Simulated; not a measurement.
# Formation energy and levels of the substitutional impurity Rb_Mg in MgSc2S4 (Fd-3m)

Charge states of Rb_Mg in MgSc2S4 (Fd-3m), set against the band edges. Model: a cell of 56 host atoms with 1 Mg taken out and 1 Rb put in.

Calculated with an electronic-structure code; place-levels on PBEsol runs: charge-transition levels and formation energies with image-charge correction and potential alignment at the atomic sites.

This is a report of a sequence of runs, with most program output left out.

## (1) Set-up

The cell holds 56 atoms: 7 Mg, 1 Rb, 16 Sc and 32 S. Cell: a = 10.581 Å, b = 10.581 Å, c = 10.581 Å, α = 90.0°, β = 90.0°, γ = 90.0°. It derives from MgSc2S4 (space group Fd-3m). Nearest the centre at fractional (0.250, 0.750, 0.750): Rb6 at 0.00 Å, S26 at 2.44 Å, S42 at 2.44 Å, S38 at 2.44 Å, S54 at 2.44 Å, Sc24 at 4.39 Å, Sc13 at 4.39 Å, Sc12 at 4.39 Å.

The host's dielectric constants go in as inputs: 6.61 for the electrons alone, 15.67 with the ions, from a response run on this crystal (DFPT, PBEsol) at that run's own cell.

The cell's shortest repeat is 10.6 Å.

## (2) The runs of each charge state

Levels follow from differences of total energies between charge states, each relaxed by itself.

Each atom starts 0.05 Å or so off its site in a random direction: a symmetric start keeps its symmetry, and would miss off-centre moves and Jahn–Teller distortions. Forces are taken at one point at (¼, ¼, ¼). The cell holds 1 electron more than the neutral one, with a uniform background that keeps it neutral on the whole.

The sampling was tested on the host first: at the k-points planned (1x1x1 shifted 0.25 0.25 0.25) its energy lies 0.000 eV an atom from the dense-mesh value, under the bound of 0.02 eV set for this test; that bounds the host's error, not the defect's.

One of the inputs; charge, spin and start change from state to state.

File qm1.relax/input.yaml:

```yaml
crystal:
  lattice:
    - [10.58071308, 0.0, 0.0]
    - [0.0, 10.58071308, 0.0]
    - [0.0, 0.0, 10.58071308]
  atoms:
    - { symbol: Mg, position: [0.0, 0.0, 0.0] }
    - { symbol: Mg, position: [0.0, 0.5, 0.5] }
[... 3 atom lines left out ...]
    - { symbol: Rb, position: [0.25, 0.75, 0.75] }
[... 2 atom lines left out ...]
    - { symbol: Sc, position: [0.125, 0.125, 0.625] }
    - { symbol: Sc, position: [0.125, 0.625, 0.125] }
[... 1 atom line left out ...]
    - { symbol: Sc, position: [0.625, 0.625, 0.625] }
    - { symbol: Sc, position: [0.375, 0.375, 0.625] }
    - { symbol: Sc, position: [0.375, 0.875, 0.125] }
[... 1 atom line left out ...]
    - { symbol: Sc, position: [0.875, 0.875, 0.625] }
    - { symbol: Sc, position: [0.375, 0.125, 0.875] }
    - { symbol: Sc, position: [0.375, 0.625, 0.375] }
[... 1 atom line left out ...]
    - { symbol: Sc, position: [0.875, 0.625, 0.875] }
    - { symbol: Sc, position: [0.125, 0.375, 0.875] }
    - { symbol: Sc, position: [0.125, 0.875, 0.375] }
[... 1 atom line left out ...]
    - { symbol: Sc, position: [0.625, 0.875, 0.875] }
[... 1 atom line left out ...]
    - { symbol: S, position: [0.38308278, 0.61691722, 0.61691722] }
[... 11 atom lines left out ...]
    - { symbol: S, position: [0.11691722, 0.61691722, 0.88308278] }
[... 3 atom lines left out ...]
    - { symbol: S, position: [0.38308278, 0.88308278, 0.88308278] }
[... 2 atom lines left out ...]
    - { symbol: S, position: [0.13308278, 0.36691722, 0.63308278] }
[... 4 atom lines left out ...]
    - { symbol: S, position: [0.13308278, 0.63308278, 0.36691722] }
[... 1 atom line left out ...]
    - { symbol: S, position: [0.63308278, 0.63308278, 0.86691722] }
[... 1 atom line left out ...]
    - { symbol: S, position: [0.11691722, 0.88308278, 0.61691722] }
[... 1 atom line left out ...]
    - { symbol: S, position: [0.61691722, 0.88308278, 0.11691722] }
  host:
    repeats: [1, 1, 1]
    atoms:
      - { symbol: Mg, position: [0.0, 0.0, 0.0] }
      - { symbol: Mg, position: [0.0, 0.5, 0.5] }
      # ... 54 more atoms of the perfect host
total_charge: -1
basis:
  ecutwfc: 420
  xc_grid: 2
hamiltonian:
  xc: pbesol
kpoints:
  mp_grid: { grid: [1, 1, 1], shift: [0.25, 0.25, 0.25] }
scf:
  occupations: { method: fixed }
  max_iter: 60
output:
  forces: true
  charged_corrections:
    epsilon: 6.61
    static_epsilon: 15.67
    defect_position: [0.25, 0.75, 0.75]
relax:
  f_tol: 0.02
  max_steps: 80
  random_displacement: { amplitude: 0.05, seed: 7691 }
checkpoint:
  write: "../qm1.relax.run"
  compress: false
  write_wavefunctions: true
  write_every: 100000
```

The run is started by

```sh
> dft run input.yaml --threads 4 --pin off --max-ram 7536MiB --backend cpu --events-out ev --progress --plain --runs-dir out
```

The relaxed structure is kept and the sampling changed to a 2×2×2 shifted mesh.

The run of this state that the levels use, under PBEsol:

File qm1.point/input.yaml:

```yaml
crystal:
  checkpoint: "../qm1.relax.run"
  host: checkpoint
total_charge: -1
basis:
  ecutwfc: 420
  xc_grid: 2
hamiltonian:
  xc: pbesol
kpoints:
  mp_grid: { grid: [2, 2, 2], shift: [0.5, 0.5, 0.5] }
scf:
  occupations: { method: fermi_dirac, width: 0.01 }
  max_iter: 60
output:
  forces: true
  eigenvalues: true
  charged_corrections:
    epsilon: 6.61
    static_epsilon: 15.67
    defect_position: [0.25, 0.75, 0.75]
  eigenstates: { localisation: true }
  populations: true
  band_densities: [{ bands: [v1, v1] }, { bands: [c1, c1] }]
  write_density: true
  write_potential: true
  volumetric_format: npy
checkpoint:
  read: "../qm1.relax.run"
  write: "../qm1.point.run"
  compress: false
  write_wavefunctions: false
  write_every: 100000
```

Relaxations under PBEsol at one point at (¼, ¼, ¼); times on 4 threads of Intel Xeon 6975P-C (Granite Rapids), shared host:

| charge | moment (μB) | occupations | outcome | steps | largest displacement against the far atoms (Å) | time |
| --- | --- | --- | --- | --- | --- | --- |
| −1 | 0 | fixed | converged | 7 | 0.35 | 68 s |
| 0 | 1 | fixed | converged | 9 | 0.51 | 2.8 min |

Single points under PBEsol at a 2×2×2 shifted mesh; times on 4 threads of Intel Xeon 6975P-C (Granite Rapids), shared host:

```csv
charge,moment (μB),occupations,outcome,time
−1,0,fermi-dirac,converged,72 s
0,1,fermi-dirac,converged,2.6 min
```

Distances (Å) from Rb6 to the nearest atoms after relaxation with PBEsol:

| charge | moment (μB) | 1. | 2. | 3. | 4. | 5. | 6. |
| --- | --- | --- | --- | --- | --- | --- | --- |
| −1 | 0 | S 2.78 | S 2.78 | S 2.78 | S 2.80 | S 4.32 | S 4.32 |
| 0 | 1 | S 2.73 | S 2.74 | S 2.88 | S 2.89 | S 3.91 | S 3.96 |

## (3) Levels against the band edges, PBEsol

A charged cell interacts with its images and the background, and its potential has another zero than the host's. place-levels removes the first by a point-charge model, screened by the static dielectric constant since the ions have relaxed around the charge, and the second by comparing potentials at atoms far from the defect.

The host is a run of the defect-free crystal in the same cutoffs, grids and k-points, so that basis and sampling errors cancel in part in the differences. Its band edges come from a run of the primitive cell that searches the zone for them. Chemical potentials are energies per atom of Mg (hcp) and Rb (bcc), run with the same functional and cutoff.

File levels.point.yaml:

```yaml
host:
  run: host.point.run
  levels_from: { run: edges.point.run }
states: [qm1.point.run, q0_M1.point.run]
geometry_from:
  qm1.point.run: qm1.relax.run
  q0_M1.point.run: q0_M1.relax.run
  host.point.run: host.relax.run
chemical_potentials:
  Mg:
    energy: -1912.053531
    dataset: "<sha256 of the dataset>"
  Rb:
    energy: -3216.989095
    dataset: "<sha256 of the dataset>"
epsilon: 6.61
static_epsilon: 15.67
vertical:
  - { from: qm1.point.run, to: qm1.point_neutral.run }
```

The run is started by

```sh
> dft place-levels levels.point.yaml -- --threads 4 --pin off --max-ram 7536MiB
```

Elapsed: 0.19 s, on 4 threads of Intel Xeon 6975P-C (Granite Rapids), shared host.

Under PBEsol the gap is 1.46 eV, (0/−1) 0.01 eV.

Levels between the charges placed, in eV above the valence top:

```
        gap (eV)  (0/−1)
PBEsol      1.46    0.01
```

Corrections by state:

```csv
charge,moment (μB),image terms and alignment (eV),band filling (eV),ε used,"over the lowest of its charge, as the program ranks them, band filling apart (eV)"
0,1.0,0.000,-,-,0.000
−1,0.0,-0.055,-,15.67,0.000
```

The charged structures listed were also run neutral, and place-levels reads from each pair, by the potential or the spins, how wide the charge is by which they differ; that can be the carrier of either run.

```csv
charge,rms radius (Å),spread where it is widest against the cell (Å),wide from (Å),reading
−1,8.2,4.83,1.83,wide
```

The neutral runs of these pairs need not share the spin of the lowest neutral state, and very wide values only mean spread over the cell.

From the program's caveats on the states, each cut to its opening words:

- charge 0 (1 μB): its alignment with the host at atomic sites is doubtful: the mean over the far sites moves by +0.0665 eV from their farther parts to their nearer, more than [...]
- charge 0 (1 μB): its moments are held at its close (magnetization.spin_locking), by a field of 0.029 eV a Bohr magneton, and its energy and levels are of the state that this [...]
- charge −1: it parts from the run at its places by a charge that spreads by about 4.8 Å along one vector (1.8 Å or more is wide), by its potential at epsilon 6.61, taken [...]
- charge −1: its alignment with the host at atomic sites is doubtful: the mean over the far sites moves by +0.0701 eV from their farther parts to their nearer, more than [...]

Chemical potentials of the elements' reference phases, run alike. Formation energy by charge state (elemental references; gap 1.46 eV):

```
charge  at valence top (eV)  at conduction bottom (eV)  correction included (eV)
     0                 3.28                       3.28                      0.00
    −1                 3.30                       1.83                     -0.06
```

Fermi level (eV), lowest formation energy (eV) and a bar from the least value:
```
     0.00       3.28 ##############################
     0.13       3.16 ############################
     0.27       3.03 #########################
     0.40       2.90 ######################
     0.53       2.77 ###################
     0.66       2.63 #################
     0.80       2.50 ##############
     0.93       2.37 ###########
     1.06       2.23 ########
     1.20       2.10 ######
     1.33       1.97 ###
     1.46       1.83
```

## (4) Effect of the sampling

The relaxations' own energies give the levels at their sampling, for comparison.

File levels.relax_mesh.yaml:

```yaml
host:
  run: host.relax.run
  levels_from: { run: edges.relax.run }
states: [qm1.relax.run, q0_M1.relax.run]
chemical_potentials:
  Mg:
    energy: -1912.053531
    dataset: "<sha256 of the dataset>"
  Rb:
    energy: -3216.989095
    dataset: "<sha256 of the dataset>"
```

The run is started by

```sh
> dft place-levels levels.relax_mesh.yaml -- --threads 4 --pin off --max-ram 7536MiB
```

Elapsed: 0.09 s, on 4 threads.

Levels between neighbouring charges, in eV above the valence top:

|  | gap (eV) | (0/−1) |
| --- | --- | --- |
| one point at (¼, ¼, ¼) | 1.46 | 0.07 |
| a 2×2×2 shifted mesh | 1.46 | 0.01 |

Going from one point at (¼, ¼, ¼) to a 2×2×2 shifted mesh moves the levels that carry no band-filling term by up to 0.05 eV and formation energies against the elements by up to 0.06 eV.

## (5) Levels against the band edges, LDA

LDA on the same structure is run to see how far the result rests on the functional, though not on the errors that semilocal functionals share; the sampling changes too, to one point at (¼, ¼, ¼), so differences hold both changes.

qm1.lda/input.yaml, as its differences from qm1.point/input.yaml of step 2:

```diff
@@ -8,5 +8,5 @@
 hamiltonian:
-  xc: pbesol
+  xc: lda
 kpoints:
-  mp_grid: { grid: [2, 2, 2], shift: [0.5, 0.5, 0.5] }
+  mp_grid: { grid: [1, 1, 1], shift: [0.25, 0.25, 0.25] }
 scf:
@@ -28,4 +28,3 @@
 checkpoint:
-  read: "../qm1.relax.run"
-  write: "../qm1.point.run"
+  write: "../qm1.lda.run"
   compress: false
```

Run time: 20 s. Hardware: 4 threads; peak memory 2 GiB; 73 s of CPU time.

File levels.lda.yaml:

```yaml
host:
  run: host.lda.run
  levels_from: { run: edges.lda.run }
states: [qm1.lda.run, q0_M1.lda.run]
geometry_from:
  qm1.lda.run: qm1.relax.run
  q0_M1.lda.run: q0_M1.relax.run
  host.lda.run: host.relax.run
chemical_potentials:
  Mg:
    energy: -1901.605549
    dataset: "<sha256 of the dataset>"
  Rb:
    energy: -3170.752033
    dataset: "<sha256 of the dataset>"
```

The run is started by

```sh
> dft place-levels levels.lda.yaml -- --threads 4 --pin off --max-ram 7536MiB
```

Elapsed: 0.13 s, on 4 threads.

Under LDA the gap is 1.36 eV, (0/−1) 0.03 eV.

## (6) Side by side

Levels between neighbouring charges, in eV above each run's own valence top:

|  | gap (eV) | (0/−1) | CPU time a state at this stage (restarts are quicker than cold starts) |
| --- | --- | --- | --- |
| PBEsol, 2×2×2 shifted mesh | 1.46 | 0.01 | 7.2 min |
| LDA on PBEsol structures, (¼, ¼, ¼) | 1.36 | 0.03 | 2.4 min |

## (7) Results

* gap of the host: 1.46 eV (PBEsol)
* level (0/minus 1): 0.01 eV above the valence top
* lowest of the charges placed, just above the valence top (0.02 eV): −1
* lowest of the charges placed, just below the conduction bottom (0.02 eV): −1
* lowest formation energy at mid-gap of the charges run, elemental references: 2.57 eV

**Reading.** Of the charges placed (−1 and 0), −1 is the lowest from 0.02 eV above the valence top to 0.02 eV below the conduction bottom, a gap of 1.46 eV. (0/−1) lies 0.01 eV from a band edge, less than the doubt on such levels. Charges above 0 and below −1 were not placed, so these runs say nothing of levels that involve them. States placed: 0 at 1 μB; −1 at 0 μB. Other spin states or structures, where not listed, weren't placed. Rb is taken at its element; compounds, which aren't counted here, bound the chemical potentials and would shift these formation energies. Going from one point at (¼, ¼, ¼) to a 2×2×2 shifted mesh moves the levels that carry no band-filling term by up to 0.05 eV and formation energies against the elements by up to 0.06 eV. The program doubts the alignment of potentials for at least one state, a sign that the cell is small. Keep in mind: PBEsol makes the gap too small and tends to spread out bound carriers.

[Logs are printed without paths, hosts, clocks, repeated set-up lines and the standing remarks that a program may print on its own settings, such as how far it seeks lower states.]

[Hosts, paths, dates, database ids (printed as entryN), source tags and the programs' standing remarks are cut or masked in the printed files.]

[Where a table of states has a column of steps, it counts the stored structures, which are thinned; the runs took as many ionic steps or more.]

[A defect's name tells the site on which it was built; relaxed atoms can leave that site.]

[For some hosts the program warned that the k-mesh of the response run may be too coarse for force constants and the static dielectric constant; such warnings are not shown here.]
